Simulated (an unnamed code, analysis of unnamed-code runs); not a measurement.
# Migration in Al2ZnS4 (Fd-3m): V_S hop (3.5 Å), charge +2, part 5 of 5

Aim: the barrier of one jump in Al2ZnS4 (Fd-3m) at charge +2: V_S hop (3.5 Å). The model is a cell of 56 host atoms with 1 S taken out; S is the atom that moves.

unnamed code; plane-wave PAW DFT, PBEsol; nudged elastic band between two relaxed defect structures at fixed charge in a uniform background.

So far, barrier forward (eV): step 4 (nudged elastic band, charge +2, PBEsol) 1.45; step 6 (barrier from single points, PBEsol, denser k-mesh) 1.48.

### 10. Single point at the top of the path, PBEsol

A single point at the top of the band gives the levels near the gap and the populations there.

This step: plane-wave PAW DFT, PBEsol; single point of a defect supercell on a structure of the PBEsol path.

qp2.top.probe/input.yaml reads:

```yaml
crystal:
  lattice:
    - [9.9740448, 0.0, 0.0]
    - [0.0, 9.9740448, 0.0]
    - [0.0, 0.0, 9.9740448]
  atoms:
    - { symbol: Al, position: [0.38703109, 0.3630742, 0.62520626] }
    - { symbol: Al, position: [0.37460025, 0.87349812, 0.12129174] }
[... 3 atom lines left out ...]
    - { symbol: Al, position: [0.36853705, 0.61745474, 0.35139028] }
[... 6 atom lines left out ...]
    - { symbol: Al, position: [0.13275598, 0.38136518, 0.89939496] }
[... 4 atom lines left out ...]
    - { symbol: Zn, position: [0.2417904, 0.73270156, 0.75271363] }
[... 3 atom lines left out ...]
    - { symbol: Zn, position: [0.01767741, 0.5082893, 0.49832587] }
[... 5 atom lines left out ...]
    - { symbol: S, position: [0.36743143, 0.36105655, 0.86791533] }
[... 3 atom lines left out ...]
    - { symbol: S, position: [0.38914582, 0.38281934, 0.38279057] }
[... 3 atom lines left out ...]
    - { symbol: S, position: [0.36088828, 0.13268411, 0.63182905] }
[... 3 atom lines left out ...]
    - { symbol: S, position: [0.22698373, 0.52289752, 0.62580979] }
[... 4 atom lines left out ...]
    - { symbol: S, position: [0.1328035, 0.64218958, 0.35297388] }
[... 4 atom lines left out ...]
    - { symbol: S, position: [0.61751571, 0.38930204, 0.6189787] }
[... 2 atom lines left out ...]
    - { symbol: S, position: [0.10801855, 0.61736184, 0.89785375] }
[... 1 atom line left out ...]
    - { symbol: S, position: [0.6065298, 0.61758175, 0.39193647] }
total_charge: 2
basis:
  ecutwfc: 420
  xc_grid: 2
hamiltonian:
  xc: pbesol
kpoints:
  mp_grid: { grid: [1, 1, 1], shift: [0.25, 0.25, 0.25] }
scf:
  occupations: { method: fixed }
  max_iter: 100
output:
  forces: true
  eigenvalues: true
  eigenstates: { localisation: true }
  populations: true
  write_density: true
  write_potential: true
  volumetric_format: npy
  elf: true
checkpoint:
  write: "../qp2.top.probe.run"
  compress: false
  write_wavefunctions: false
  write_every: 100000
```

Launch:

```sh
$ dft run input.yaml --threads 4 --pin off --max-ram 7536MiB --backend cpu --events-out ev --progress --plain --runs-dir out
```

Numbers of over 12 decimals in the logs are rounded to 6 here.

The log of the run:

```text
[...]
Crystal: 55 atoms, lattice volume = 992.234 Å³
Basis set: ecut = 420 eV, 19381 PW (Γ), exchange–correlation on 144×144×144 points (8 copies of the dense FFT grid, shifted against one another)
Bands: 219, of which v1, the nominal top of the filled ones, is band 164 counted from 1 (163 counted from 0)
Symmetry: 1 space group operations
[...]
k-points: 1
[...]
SCF iter   1: F=—  HF=-62142.685485 eV  |F-HF|=—  |Δ(HF+E_count)|=         —  Δρ=1.42e-2  dr2=2.35e0  ethr=1.77e-3  ⟨swp⟩=5.0  Hψ=791  notcnv=0  defer=52
[...]
SCF iter  11: F=-62141.957240 eV  HF=-62141.957240 eV  |F-HF|=3.16e-8  |Δ(HF+E_count)|=   5.62e-8  Δρ=2.23e-6  dr2=3.60e-8  ethr=3.05e-11  ⟨swp⟩=8.0  Hψ=1459  notcnv=0
SCF 1 converged in 11 iterations: F = -62141.957240 eV  dr2 = 3.60e-8
[...]
SCF converged after 11 iterations
Free energy (F): -62141.957240 eV
[...]
atom  28  S      0.00395450    -0.01387464     0.00700472
  [... 3 atoms left out ...]
  atom  32  S      0.01409746     0.00434271    -0.00484956
  [... 7 atoms left out ...]
  atom  40  S     -0.00071490    -0.01676666    -0.01492830
  [... 4 atoms left out ...]
  atom  45  S      0.00732695     0.00491060     0.00094579
[...]
atom  53  S      0.00026394    -0.00386820    -0.00054363
[...]
max |Σ_I F_I| component: 2.03e-6 eV/Å
--- Band table (eV) ---
[...]
--- Löwdin populations: 55 sites ---
  site symbol       q [e]
     0     Al      2.4511
     1     Al      2.4889
[...]
5     Al      2.4435
[...]
12     Al      2.4438
[...]
17     Zn     10.7126
[...]
21     Zn     10.7126
[...]
27      S      6.4212
[...]
31      S      6.4208
  [... 7 atoms left out ...]
    39      S      6.6658
  [... 4 atoms left out ...]
    44      S      6.3971
  [... 7 atoms left out ...]
    52      S      6.3970
  [... 2 atoms left out ...]
  spilling = 0.010016 (of n_electrons = 328.000000)
[key lines of the parts left out:]
Fermi energy:    6.324912 eV
```

Wall time 21 s (4 threads of Arm Neoverse V2, shared host); peak memory 1.5 GiB.

Numbers from this step:

| Quantity | Value |
| --- | --- |
| free energy | -62141.9572 eV |

From eigenstates.tsv, first k-point; energies on the run's zero. The participation number counts the atoms that a state is spread over, of 55; bands count from 0.

```
spin  band  energy (eV)  occupation  participation  largest share on  share
both   158        5.691        2.00           25.7               S38   0.08
both   159        5.721        2.00           28.4               S47   0.06
both   160        5.791        2.00           35.6               S25   0.05
both   161        5.819        2.00           30.8               S43   0.06
both   162        5.889        2.00           30.0               S28   0.06
both   163        6.325        2.00            4.9               S40   0.43
both   164        8.558        0.00           28.0              Zn18   0.10
both   165        8.873        0.00           44.9              Al12   0.05
both   166        9.024        0.00           22.6               Al6   0.12
both   167        9.142        0.00           43.9               Al4   0.05
both   168        9.226        0.00           45.0               Al9   0.05
```

Under PBEsol at one point at (¼, ¼, ¼), the highest filled state is spread over 5 of 55 atoms, and the lowest empty one, 2.23 eV above it, is spread over 28 of 55 atoms.

Löwdin populations of the atoms near the centre, and their excess over far atoms of the same element, which can also hold differences between inequivalent host sites (the log counts sites from 0):

```csv
atom,distance from the centre (Å),electrons,excess
S40,0.45,6.666,0.230
Al1,1.80,2.451,-0.040
Zn22,2.73,10.713,0.005
Zn18,2.73,10.713,0.005
S32,2.94,6.421,-0.015
S28,2.95,6.421,-0.015
Al6,3.20,2.443,-0.048
Al13,3.21,2.444,-0.048
```

Valence density in the ab plane at fractional z = 0.625, through the centre, with atoms of Al and S within 0.45 Å of it. It is the smooth field of the valence electrons, not physical close to the nuclei.

Values in e/Å³, 13 rows by 16 columns, each cell a mean:
```
0.3 0.8 0.8 0.3 0.1 0.0 0.1 0.1 0.2 0.6 0.6 0.4 0.2 0.2 0.2 0.2
0.7 0.9 0.8 0.6 0.1 0.0 0.0 0.1 0.4 0.9 0.7 0.9 0.3 0.1 0.1 0.2
0.4 0.7 0.8 0.4 0.1 0.0 0.0 0.0 0.2 0.8 0.9 0.6 0.2 0.2 0.2 0.2
0.1 0.1 0.1 0.1 0.1 0.0 0.0 0.0 0.1 0.2 0.3 0.2 0.3 0.6 0.8 0.4
0.1 0.1 0.1 0.3 0.3 0.1 0.0 0.0 0.1 0.1 0.1 0.2 0.6 1.0 0.8 0.8
0.2 0.2 0.6 0.9 0.9 0.3 0.1 0.0 0.1 0.2 0.2 0.2 0.4 0.7 0.9 0.5
0.1 0.2 0.7 0.8 1.0 0.5 0.1 0.1 0.2 0.6 0.6 0.3 0.1 0.1 0.2 0.1
0.0 0.1 0.2 0.4 0.5 0.3 0.1 0.2 0.7 0.9 0.9 0.6 0.1 0.0 0.0 0.0
0.0 0.0 0.0 0.1 0.1 0.1 0.1 0.2 0.5 0.9 0.9 0.5 0.1 0.0 0.0 0.0
0.0 0.0 0.0 0.1 0.2 0.4 0.4 0.2 0.1 0.2 0.2 0.2 0.1 0.2 0.2 0.1
0.2 0.1 0.1 0.2 0.6 0.9 1.0 0.4 0.1 0.0 0.0 0.1 0.2 0.7 0.8 0.6
0.4 0.1 0.1 0.3 0.7 0.9 0.9 0.5 0.1 0.0 0.0 0.0 0.3 0.9 0.7 1.0
0.2 0.2 0.2 0.2 0.2 0.4 0.4 0.2 0.1 0.1 0.1 0.1 0.2 0.6 0.8 0.4
```
Columns run along a (10.0 Å), rows up along b (10.0 Å). Atoms in or near the plane, at fractional coordinates: Al at (0.39, 0.36), Al at (0.87, 0.88), Al at (0.13, 0.10), Al at (0.65, 0.62), S at (0.89, 0.12), S at (0.36, 0.13), S at (0.88, 0.63), S at (0.23, 0.52), S at (0.63, 0.86), S at (0.12, 0.87), S at (0.62, 0.39).

ELF in the ab plane at fractional z = 0.625, through the centre, with atoms of Al and S within 0.45 Å of it. It is the smooth field of the valence electrons, not physical close to the nuclei.

Values, 13 rows by 16 columns, each cell a mean:
```
0.55 0.81 0.87 0.64 0.13 0.08 0.11 0.13 0.41 0.75 0.76 0.67 0.38 0.37 0.43 0.32
0.87 0.48 0.43 0.77 0.30 0.03 0.02 0.17 0.71 0.63 0.30 0.85 0.74 0.09 0.03 0.53
0.63 0.77 0.78 0.64 0.23 0.06 0.01 0.12 0.63 0.82 0.76 0.72 0.40 0.37 0.45 0.35
0.16 0.25 0.29 0.20 0.15 0.10 0.02 0.04 0.33 0.68 0.68 0.38 0.43 0.77 0.87 0.63
0.34 0.06 0.31 0.56 0.58 0.38 0.09 0.03 0.14 0.14 0.06 0.29 0.85 0.63 0.35 0.80
0.26 0.29 0.75 0.56 0.68 0.69 0.25 0.05 0.21 0.39 0.30 0.29 0.71 0.78 0.75 0.75
0.14 0.40 0.80 0.44 0.66 0.81 0.38 0.23 0.56 0.82 0.87 0.55 0.17 0.31 0.42 0.27
0.09 0.24 0.57 0.71 0.80 0.54 0.11 0.55 0.86 0.52 0.49 0.75 0.24 0.02 0.03 0.06
0.02 0.04 0.10 0.19 0.29 0.16 0.08 0.40 0.82 0.70 0.69 0.71 0.22 0.05 0.03 0.02
0.17 0.08 0.08 0.16 0.46 0.78 0.77 0.40 0.26 0.47 0.50 0.27 0.17 0.36 0.46 0.36
0.66 0.24 0.16 0.54 0.79 0.65 0.72 0.69 0.15 0.03 0.05 0.12 0.50 0.79 0.70 0.82
0.78 0.12 0.06 0.59 0.88 0.50 0.58 0.75 0.23 0.03 0.01 0.12 0.64 0.66 0.28 0.83
0.35 0.40 0.45 0.34 0.48 0.68 0.68 0.38 0.14 0.19 0.21 0.10 0.37 0.82 0.85 0.64
```
Columns run along a (10.0 Å), rows up along b (10.0 Å). Atoms in or near the plane, at fractional coordinates: Al at (0.39, 0.36), Al at (0.87, 0.88), Al at (0.13, 0.10), Al at (0.65, 0.62), S at (0.89, 0.12), S at (0.36, 0.13), S at (0.88, 0.63), S at (0.23, 0.52), S at (0.63, 0.86), S at (0.12, 0.87), S at (0.62, 0.39).

Electrostatic potential energy in the ab plane at fractional z = 0.625, through the centre, with atoms of Al and S within 0.45 Å of it. With pseudopotentials it is smooth inside the atoms' cores, unlike the true potential.

Values in eV, 13 rows by 16 columns, each cell a mean:
```
  6  -8  -8   6  11  11  10   9   7  -1  -7   5   5  -5  -6   2
 -3 -28 -28  -3  10  11  11  11   4 -25 -27 -12  -1  -6  -3  -5
  6 -11 -12   4   9  10  11  11   8 -10 -17  -1   5  -4  -5   3
 10  10   9   8   8  10  11  11   9   3  -3   1   6  -2  -7   5
  9  11   9   6   7  10  11  10   5  -9  -3  -8  -1 -25 -28 -11
  8   9  -4 -24 -19   5  10  10   7  -4  -8  -6   4  -9 -17   0
  8   8  -6 -26 -23   1   5   7   8   0  -2   6  10  10   9   8
 10  10   9   3   1  -7  -7  -5  -2 -27 -27  -3  10  11  11  10
 11  11  11  10   3  -8  -4  -7   1 -19 -20   1   9  11  11  11
 10   9   8   9   7   0  -2   4   9   8   7   8   8   9   9  10
  6  -3  -5   3   0 -22 -20   3  11  11  11  10   7  -9 -18  -2
 -1  -7  -4  -6  -5 -27 -26   1  10  11  11  11   6 -23 -27 -15
  4  -6  -7   1   7   2   2   7   8  10  11  11   9   0  -7   3
```
Columns run along a (10.0 Å; values clipped at the 3rd and 97th percentile), rows up along b (10.0 Å). Atoms in or near the plane, at fractional coordinates: Al at (0.39, 0.36), Al at (0.87, 0.88), Al at (0.13, 0.10), Al at (0.65, 0.62), S at (0.89, 0.12), S at (0.36, 0.13), S at (0.88, 0.63), S at (0.23, 0.52), S at (0.63, 0.86), S at (0.12, 0.87), S at (0.62, 0.39).

The distance between the highest filled and the lowest empty level goes from 2.63 eV at the start to 2.23 eV at the top.

### 11. Outcome

```json
{
 "barrier forward": "1.45 eV",
 "barrier backward": "1.45 eV",
 "end less start": "0.00 eV",
 "hop length": "3.44 Å",
 "band iterations, as the log counts them": "7",
 "barrier from single points, PBEsol, denser k-mesh": "1.48 eV"
}
```

The top of the band lies 1.45 eV above the start and 1.45 eV above the end, which are alike in energy and neighbours. With an assumed prefactor of 1e13 per second it gives one hop a second along this one path at about 560 K; whether such hops link up through the crystal wasn't checked. No image-charge correction is applied; it largely cancels along a path if the charge stays localised alike. Keep in mind: one k-point off the zone centre stands for the whole zone.

[Logs are printed without paths, hosts, clocks, repeated set-up lines and the standing remarks that a program may print on its own settings, such as how far it seeks lower states.]

[Hosts, paths, dates, database ids (printed as entryN), source tags and the programs' standing remarks are cut or masked in the printed files.]
